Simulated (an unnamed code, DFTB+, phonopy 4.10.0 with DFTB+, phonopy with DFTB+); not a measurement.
# NaB (Fm-3m): a ladder of cost for phonons

Aim: how near do cheap force models come to DFT for the phonons of NaB (Fm-3m)?

Main program and level: unnamed code; DFT LDA, scalar-relativistic, plane waves, PAW (first level).

Report form: the programs' logs are mostly left out.

## 1. The starting structure

It takes space group Fm-3m (No. 225, cubic). Conventional cell: a = 5.368 Å, b = 5.368 Å, c = 5.368 Å, α = 90.00°, β = 90.00°, γ = 90.00°. Nearest to Na lie 6 B at 2.68 Å. B has 6 Na at 2.68 Å nearest. Farther neighbours are not listed.

## 2. A first look

A cheap run with smearing and empty bands tells whether the crystal has a gap, which sets the smearing width and the k meshes later on.

input.yaml reads:

```yaml
crystal:
  lattice:
    - [-2.683869, 0.0, 2.683869]
    - [0.0, 2.683869, 2.683869]
    - [-2.683869, 2.683869, 0.0]
  atoms:
    - { symbol: Na, position: [0.0, 0.0, 0.0] }
    - { symbol: B, position: [0.5, 0.5, 0.5] }
kpoints:
  mp_grid: { grid: [6, 6, 6] }
hamiltonian:
  xc: lda
scf:
  occupations: { method: gaussian, width: 0.1 }
output:
  forces: true
  stress: true
  eigenvalues: true
```

The run is started by

```console
$ dft run input.yaml --threads 2 --pin off --max-ram 5120MiB --backend cpu --events-out ev --progress --plain --runs-dir out
```

Wall time 0.41 s (2 threads of Intel Xeon Platinum 8259CL at 2.50GHz (Skylake/Cascade Lake), shared host); peak memory 0.32 GiB.

Numbers from this step:

```yaml
pressure: -2.279 GPa
volume_per_atom: 19.33 Å³
gap_on_the_k_mesh: 0 eV
```

No gap opens on this mesh, so smearing is kept; the start stands at -2.3 GPa.

## 3. Relaxing the cell and atoms

Harmonic phonons need atoms free of forces, and the cell at zero pressure is wanted, so the reference level first brings cell and atoms to rest.

Edit input.yaml of step 2 so:

```diff
@@ -9,3 +9,3 @@
 kpoints:
-  mp_grid: { grid: [6, 6, 6] }
+  mp_grid: { grid: [12, 12, 12] }
 hamiltonian:
@@ -18 +18,6 @@
   eigenvalues: true
+relax:
+  adjacent_minimum: "off"
+  f_tol: 0.005
+  max_steps: 80
+  cell: { stress_tol: 0.05 }
```

Elapsed: 4.1 s, on 2 threads; peak memory 0.38 GiB.

Step by step:

```
step  energy less that of the first step (eV)  largest force component (eV/Å)  pressure (GPa)  volume (Å³)
   1                                   0.0000                          0.0000           -2.48        38.66
   2                                  -0.0281                          0.0000           -0.40        35.75
   3                                  -0.0287                          0.0000            0.06        35.24
   4                                  -0.0287                          0.0000            0.00        35.31
  5*                                  -0.0282                          0.0000           -0.01        35.31
```

Relaxation steps marked * repeat the geometry before them on a plane-wave basis chosen anew for their cell, so energy and pressure can jump there.

The run keeps the 48 symmetry operations that it works with, so distortions that break them were not tested.

```
conventional cell, symmetrised  before  after  change
                         a (Å)   5.368  5.208  -3.0 %
                         b (Å)   5.368  5.208  -3.0 %
                         c (Å)   5.368  5.208  -3.0 %
              volume (Å³/atom)   19.33  17.65  -8.7 %
```

Final coordinates:

```
Na B
1.0
    -2.60381    0.00000    2.60381
     0.00000    2.60381    2.60381
    -2.60381    2.60381    0.00000
Na B
1 1
Cartesian
  0.0000 0.0000 0.0000
  -2.6038 2.6038 2.6038
```

Worked out from the results:

```yaml
pressure: -0.01429 GPa
volume_per_atom: 17.65 Å³
```

## 4. Relaxation

The search is taken up again from its last cell.

input.yaml, the sections that differ from step 3:

```yaml
crystal:
  lattice:
    - [-2.6038125861, 0.0, 2.6038125861]
    - [0.0, 2.6038125861, 2.6038125861]
    - [-2.6038125861, 2.6038125861, 0.0]
  atoms:
    - { symbol: Na, position: [0.0, 0.0, 0.0] }
    - { symbol: B, position: [0.5, 0.5, 0.5] }
output:
  forces: true
  stress: true
  eigenvalues: true
  write_density: true
  write_potential: true
  elf: true
  volumetric_format: npy
# kpoints, hamiltonian, scf, relax: as in step 3
```

The job ended after 1.9 s (2 threads; peak memory 0.36 GiB).

Little changed from the start: no atom moved by 0.005 Å and no cell edge by 0.1 %.

Numbers from this step:

```
pressure : -0.01428 GPa
```

## 5. Tight relaxation

Linear response wants forces and stress near zero, so the relaxation is tightened. Mesh or smearing change with it, which can move the cell a little.

input.yaml, the sections that differ from step 4:

```yaml
scf:
  occupations: { method: methfessel_paxton, width: 0.15 }
output:
  forces: true
  stress: true
  eigenvalues: true
relax:
  adjacent_minimum: "off"
  f_tol: 0.001
  max_steps: 60
  cell: { stress_tol: 0.01 }
# crystal, kpoints, hamiltonian: as in step 4
```

Wall time 2.6 s (2 threads); peak memory 0.38 GiB.

Little changed from the start: no atom moved by 0.005 Å and no cell edge by 0.1 %.

Numbers from this step:

```yaml
pressure: -0.003412 GPa
```

The pressure is down to 0.003 GPa, small enough for phonons.

## 6. Linear response in the unnamed code

Linear response needs no supercell and no finite shift, so it serves as the reference.

input.yaml reads:

```yaml
crystal:
  lattice:
    - [-2.603472426, 0.0, 2.603472426]
    - [0.0, 2.603472426, 2.603472426]
    - [-2.603472426, 2.603472426, 0.0]
  atoms:
    - { symbol: Na, position: [0.0, 0.0, 0.0] }
    - { symbol: B, position: [0.5, 0.5, 0.5] }
kpoints:
  mp_grid: { grid: [12, 12, 12] }
hamiltonian:
  xc: lda
scf:
  occupations: { method: methfessel_paxton, width: 0.15 }
output:
  eigenvalues: true
phonons:
  method: dfpt
  qmesh: [3, 3, 3]
  temperatures: { t_max: 1000, t_step: 50 }
  qpath:
    path:
      - [[0.0, 0.0, 0.0], [0.0, 0.5, 0.5], [0.0, 0.625, 0.375]]
      - [[-0.375, 0.375, 0.0], [0.0, 0.0, 0.0], [0.0, 0.5, 0.0], [-0.25, 0.5, 0.25], [0.0, 0.5, 0.5]]
    npoints: 12
```

Run time: 90 s. Hardware: 2 threads; peak memory 1 GiB; 2.9 min of CPU time.

Numbers from this step:

- sum-rule residual before enforcement: 1.48e-5 eV/Å²
- lowest frequency on the path: -183.3 cm⁻¹
- share of modes beyond 3i cm⁻¹ on the dense interpolated mesh: 0.2486
- highest optical zone-centre mode (no LO-TO term): 320.1 cm⁻¹
- lowest optical zone-centre mode: 320.1 cm⁻¹
- lowest mode on the q mesh (acoustic ones at the zone centre apart): -155.8 cm⁻¹

Frequencies (cm⁻¹) at each irreducible wavevector; negative means imaginary. Frequencies by wavevector:

```
   q (fractions)  star  mode 1  mode 2  mode 3  mode 4  mode 5  mode 6
           0 0 0     1       0       0       0   320.1   320.1   320.1
      0 0 0.3333     8   62.52   147.8   147.8   243.6   278.6   278.6
 0 0.3333 0.3333     6  -110.5  -110.5   25.96   266.7   313.8   313.8
0 0.3333 -0.3333    12  -155.8   60.44   121.5   251.6   285.2   311.9
```

No LO-TO term; unit eigenvectors of the mass-weighted matrix. Modes at Γ, with each element's share of the kinetic energy:

```
mode  frequency (cm⁻¹)  symmetry  Na %  B %
   1               0.0       T1u    68   32
   2               0.0       T1u    68   32
   3               0.0       T1u    68   32
   4             320.0       T1u    32   68
   5             320.0       T1u    32   68
   6             320.0       T1u    32   68
```

Displacements in mode 6 (320.0 cm⁻¹), the largest set to 1:
```
Na1 -0.47  0.08 -0.07
B2   1.00 -0.18  0.14
```

The lowest mode on the 3×3×3 mesh, acoustic ones at Γ apart, is imaginary, 156i cm⁻¹.

## 7. Forces on displaced supercells, DFTB+ GFN1-xTB

Moving one atom of a 3×3×3 supercell by 0.03 Å and reading all forces gives a row of force constants; symmetry keeps the number of cells small. Extended tight binding keeps a minimal basis and fitted matrix elements, to save cost against DFT; its parameters were fitted to molecules.

This step: GFN1-xTB tight binding, periodic (DFTB+ 25.1).

forces.py reads:

```python
import os
import numpy as np
from ase.io import read, write
from ase.units import Rydberg
from ase.calculators.dftb import Dftb
from glob import glob

def calculator(label):
    return Dftb(label=label, directory=label, kpts={'size': (4, 4, 4), 'gamma': True}, Hamiltonian_='xTB', Hamiltonian_Method='GFN1-xTB', Hamiltonian_SCCTolerance=1e-8, Hamiltonian_MaxSCCIterations=200, Hamiltonian_Filling='Fermi { Temperature [K] = 1160 }', Hamiltonian_Mixer='Broyden { MixingParameter = 0.1 }')

forces = []
for name in sorted(glob('POSCAR-*')):
    atoms = read(name, format='vasp')
    atoms.calc = calculator(name.replace('POSCAR', 'disp'))
    forces.append(atoms.get_forces())
    print(name, 'energy', round(atoms.get_potential_energy(), 6), 'eV  largest force', round(float(abs(forces[-1]).max()), 5), 'eV/A', flush=True)
np.save('forces.npy', np.array(forces))
```

POSCAR reads:

```
Na B 
 1.0000000000000000
    -2.6034724260131852    0.0000000000000000    2.6034724260131852
    -0.0000000000000000    2.6034724260131852    2.6034724260131852
    -2.6034724260131852    2.6034724260131852    0.0000000000000000
 Na  B  
   1   1
Direct
 -0.0000000000000000  0.0000000000000000 -0.0000000000000000
  0.5000000000000000  0.5000000000000000  0.5000000000000000
```

displace.py reads:

```python
import phonopy
from phonopy.interface.calculator import read_crystal_structure, write_supercells_with_displacements
cell, info = read_crystal_structure('POSCAR', interface_mode='vasp')
ph = phonopy.Phonopy(cell, supercell_matrix=[3, 3, 3], primitive_matrix='P')
ph.generate_displacements(distance=0.03)
write_supercells_with_displacements('vasp', ph.supercell, ph.supercells_with_displacements)
ph.save('phonopy_disp.yaml')
print(len(ph.supercells_with_displacements), 'displaced supercells of', len(ph.supercell), 'atoms')
```

The run is started by

```console
$ python displace.py
$ OMP_NUM_THREADS=2 python forces.py
```

The largest force component is 0.014 eV/Å.

## 8. Force constants by phonopy, DFTB+ GFN1-xTB

Forces over shifts give the constants, symmetry fills in the rest, and the drift of the forces is removed so that the acoustic modes vanish at Γ. Only wavevectors that fit the supercell are exact.

phonons.py reads:

```python
import numpy as np
import phonopy

ph = phonopy.load('phonopy_disp.yaml', produce_fc=False, is_nac=False)
f = np.load('forces.npy')
ph.forces = f - f.mean(axis=1, keepdims=True)
ph.produce_force_constants()
ph.symmetrize_force_constants()
ph.run_mesh([3, 3, 3], is_gamma_center=True)
m = ph.get_mesh_dict()
for q, w, x in zip(m['qpoints'], m['weights'], m['frequencies']):
    print('q', np.round(q, 4), 'weight', w, 'THz', np.round(x, 3))
ph.run_mesh([15, 15, 15], is_gamma_center=True)
ph.run_thermal_properties(temperatures=[100, 300], cutoff_frequency=0.05)
for t, F, S, C in zip(*ph.thermal_properties.thermal_properties):
    print(f'T {t:.0f} K  F {F:.3f} kJ/mol  S {S:.3f} J/K/mol  Cv {C:.3f} J/K/mol')
```

The run is started by

```console
$ python phonons.py
```

Numbers from this step:

* share of modes beyond 3i cm⁻¹ on the dense interpolated mesh: 0.5271
* lowest frequency on the path: -242.6 cm⁻¹
* highest optical zone-centre mode (no LO-TO term): 204.2 cm⁻¹
* lowest optical zone-centre mode: 204.2 cm⁻¹
* lowest mode on the q mesh (acoustic ones at the zone centre apart): -199.4 cm⁻¹

No LO-TO term; unit eigenvectors of the mass-weighted matrix. Modes at Γ, with each element's share of the kinetic energy:

```
mode  frequency (cm⁻¹)  symmetry  Na %  B %
   1               0.0       T1u    68   32
   2               0.0       T1u    68   32
   3               0.0       T1u    68   32
   4             204.2       T1u    32   68
   5             204.2       T1u    32   68
   6             204.2       T1u    32   68
```

Frequencies (cm⁻¹) at each irreducible wavevector; negative means imaginary. Frequencies by wavevector:

```
   q (fractions)  star  mode 1  mode 2  mode 3  mode 4  mode 5  mode 6
           0 0 0     1       0       0       0   204.2   204.2   204.2
      0.3333 0 0     8  -199.4  -87.48  -87.48   98.59   107.6   107.6
 0.3333 0.3333 0     6  -188.2  -95.68  -95.68   99.83   186.5   186.5
-0.3333 0.3333 0    12  -194.6  -154.5  -118.3    90.4   104.7   172.2
```

Phonopy, no LO-TO term. Phonon branches along the path, in cm⁻¹:

```
    point  branch 1  branch 2  branch 3  branch 4  branch 5  branch 6
        Γ         0         0         0       204       204       204
  halfway      -160       -76       -76        41       192       192
        X      -186      -115      -115       170       182       182
  halfway      -182      -133      -118       165       170       170
        U      -171      -168      -121       124       137       170
jump to K      -171      -168      -121       124       137       170
  halfway      -176       -88       -73        78        86       189
        Γ         0         0         0       204       204       204
  halfway      -151       -75       -75       131       149       149
        L      -243       -83       -83       -44       -44        61
  halfway      -214      -136      -108       -22       124       138
        W      -154      -154      -151       -28       172       172
  halfway      -177      -137      -128       130       170       178
        X      -186      -115      -115       170       182       182
```

The phonon density of states has structure finer than the step of the table below, so its rows give means over 20 cm⁻¹, whole bins alone (the curve runs from -252 to 220 cm⁻¹). Peaks (cm⁻¹: height): B -192.2: 0.0199, -115.0: 0.0244, 113.5: 0.00563, 175.8: 0.0136; Na -115.0: 0.0124, -23.0: 0.00772, 39.3: 0.0114, 86.8: 0.0118, 110.5: 0.0135, 169.8: 0.0256.

Phonopy on the run's constants, 19x19x19 mesh, Gaussian sigma 3.4 cm-1. Phonon density of states against wavenumber; means over each step; values in 1/cm⁻¹/cell:

```
wavenumber (cm⁻¹)        B       Na
             -240  0.00191   3.1e-5
             -220  0.00795   2.9e-4
             -200   0.0166  0.00122
             -180   0.0125  0.00158
             -160  0.00630  0.00135
             -140   0.0122  0.00415
             -120   0.0212   0.0101
             -100   0.0167  0.00915
              -80   0.0101  0.00746
              -60  0.00272  0.00380
              -40   8.3e-4  0.00307
              -20   3.3e-4  0.00579
                0   1.0e-4  0.00149
               20   1.6e-4  0.00350
               40   6.9e-4  0.00933
               60  0.00114  0.00892
               80  0.00219  0.00998
              100  0.00253  0.00927
              120  0.00405   0.0105
              140  0.00573   0.0122
              160  0.00910   0.0185
              180   0.0116   0.0160
              200  0.00341  0.00231
```

The thermal lines of the log leave the imaginary modes out and are not taken as results.

The highest mode goes from 320 cm⁻¹ in the first level to 204 cm⁻¹ in the same cell, which was relaxed with LDA and not with GFN1-xTB.

## 9. The two compared: unnamed-code LDA and DFTB+ GFN1-xTB

Modes are matched by rank at each shared wavevector, so modes of unlike symmetry can be paired where their order differs.

Numbers from this step:

```
root-mean-square difference             : 163.8 cm⁻¹
largest difference                      : 261.9 cm⁻¹
root-mean-square difference on the path : 156.7 cm⁻¹
largest difference on the path          : 346.1 cm⁻¹
```

The 12 of 21 modes that differ most. Frequencies side by side:

```
q (reciprocal lattice)  mode  unnamed LDA (cm⁻¹)  DFTB+ GFN1-xTB (cm⁻¹)
            0 0 0.3333     1              62.52                 -199.4
            0 0 0.3333     2              147.8                 -87.48
            0 0 0.3333     3              147.8                 -87.48
            0 0 0.3333     4              243.6                  98.59
            0 0 0.3333     5              278.6                  107.6
            0 0 0.3333     6              278.6                  107.6
       0 0.3333 0.3333     4              266.7                  99.83
      0 0.3333 -0.3333     2              60.44                 -154.5
      0 0.3333 -0.3333     3              121.5                 -118.3
      0 0.3333 -0.3333     4              251.6                   90.4
      0 0.3333 -0.3333     5              285.2                  104.7
      0 0.3333 -0.3333     6              311.9                  172.2
```

Lines: unnamed-code LDA. The phonon branches at the labelled points (cm⁻¹):

```
  point  branch 1  branch 2  branch 3  branch 4  branch 5  branch 6
      Γ         0         0         0       320       320       320
halfway       -91       -91       184       219       315       315
      X      -183      -126      -126       309       313       313
halfway      -179      -115      -104       304       309       310
      U      -167       -70        53       277       298       311
      K      -167       -70        53       277       298       311
halfway      -100       135       171       235       270       315
      Γ         0         0         0       320       320       320
halfway        44       113       113       272       295       295
      L        88       190       190       206       252       252
halfway      -112        35       196       209       288       296
      W      -155      -155       195       216       312       312
halfway      -175      -135        36       287       310       313
      X      -183      -126      -126       309       313       313
```

The same for DFTB+ GFN1-xTB:

```
point  branch 1  branch 2  branch 3  branch 4  branch 5  branch 6
    Γ         0         0         0       204       204       204
    X      -186      -115      -115       170       182       182
    U      -171      -168      -121       124       137       170
    K      -171      -168      -121       124       137       170
    Γ         0         0         0       204       204       204
    L      -243       -83       -83       -44       -44        61
    W      -154      -154      -151       -28       172       172
    X      -186      -115      -115       170       182       182
```

Differences on the mesh leave out the acoustic modes at Γ and count each listed wavevector once.

The largest difference on the solved modes is 261.9 cm⁻¹, 82 % of the first level's highest frequency, between 63 and 199i cm⁻¹ as paired by rank.

## 10. The level's own cell, DFTB+ GFN1-xTB

A level has its own equilibrium cell, which is sought here; levels that aren't relaxed below take the first one's cell. 

relax.py reads:

```python
import os
import numpy as np
from ase.io import read, write
from ase.units import Rydberg
from ase.calculators.dftb import Dftb
from ase.constraints import FixSymmetry
from ase.optimize import BFGS
from ase.filters import FrechetCellFilter

def calculator(label):
    return Dftb(label=label, directory=label, kpts={'size': (12, 12, 12), 'gamma': True}, Hamiltonian_='xTB', Hamiltonian_Method='GFN1-xTB', Hamiltonian_SCCTolerance=1e-8, Hamiltonian_MaxSCCIterations=200, Hamiltonian_Filling='Fermi { Temperature [K] = 1160 }', Hamiltonian_Mixer='Broyden { MixingParameter = 0.1 }')

atoms = read('POSCAR')
atoms.set_constraint(FixSymmetry(atoms))
atoms.calc = calculator('relax')
opt = BFGS(FrechetCellFilter(atoms), trajectory='relax.traj')
if not opt.run(fmax=0.002, steps=60):
    raise RuntimeError('relaxation not converged')
print('cell', atoms.cell.cellpar().round(4), 'volume per atom', round(atoms.get_volume() / len(atoms), 4))
atoms.set_constraint()
if not os.environ.get('OMPI_COMM_WORLD_RANK', '0').strip('0'):
    write('POSCAR_relaxed', atoms, format='vasp', direct=True, parallel=False)
```

POSCAR is that of step 7.

The run is started by

```console
$ OMP_NUM_THREADS=2 python relax.py
```

The steps of the relaxation:

```
step  energy less that of the first step (eV)  volume (Å³)
   1                                   0.0000        35.29
   2                                  -0.0043        35.06
   3                                  -0.1742        30.73
   4                                  -0.3078        25.26
   5                                  -0.3071        28.66
   6                                  -0.3466        27.63
   7                                  -0.3599        26.86
   8                                  -0.3655        26.19
   9                                  -0.3650        26.37
  10                                  -0.3655        26.27
  11                                  -0.3655        26.25
  12                                  -0.3655        26.26
```

```
conventional cell, symmetrised  before  after   change
                         a (Å)   5.207  4.718   -9.4 %
                         b (Å)   5.207  4.718   -9.4 %
                         c (Å)   5.207  4.718   -9.4 %
              volume (Å³/atom)   17.65  13.13  -25.6 %
```

Final coordinates:

```xyz
2
Lattice="-2.3591 0.0000 2.3591 0.0000 2.3591 2.3591 -2.3591 2.3591 0.0000" Properties=species:S:1:pos:R:3 pbc="T T T"
Na    0.0000    0.0000    0.0000
B    -2.3591    2.3591    2.3591
```

Worked out from the results:

- volume per atom: 13.13 Å³

Its volume is 25.6 % below that of the first level.

(Part 1 of 2 ends here.)

[Host names and launcher messages were left out of these logs when they were recorded.]

[Logs are printed without paths, hosts, clocks, repeated set-up lines and the standing remarks that a program may print on its own settings, such as how far it seeks lower states.]

[Hosts, paths, dates, database ids (printed as entryN), source tags and the programs' standing remarks are cut or masked in the printed files.]
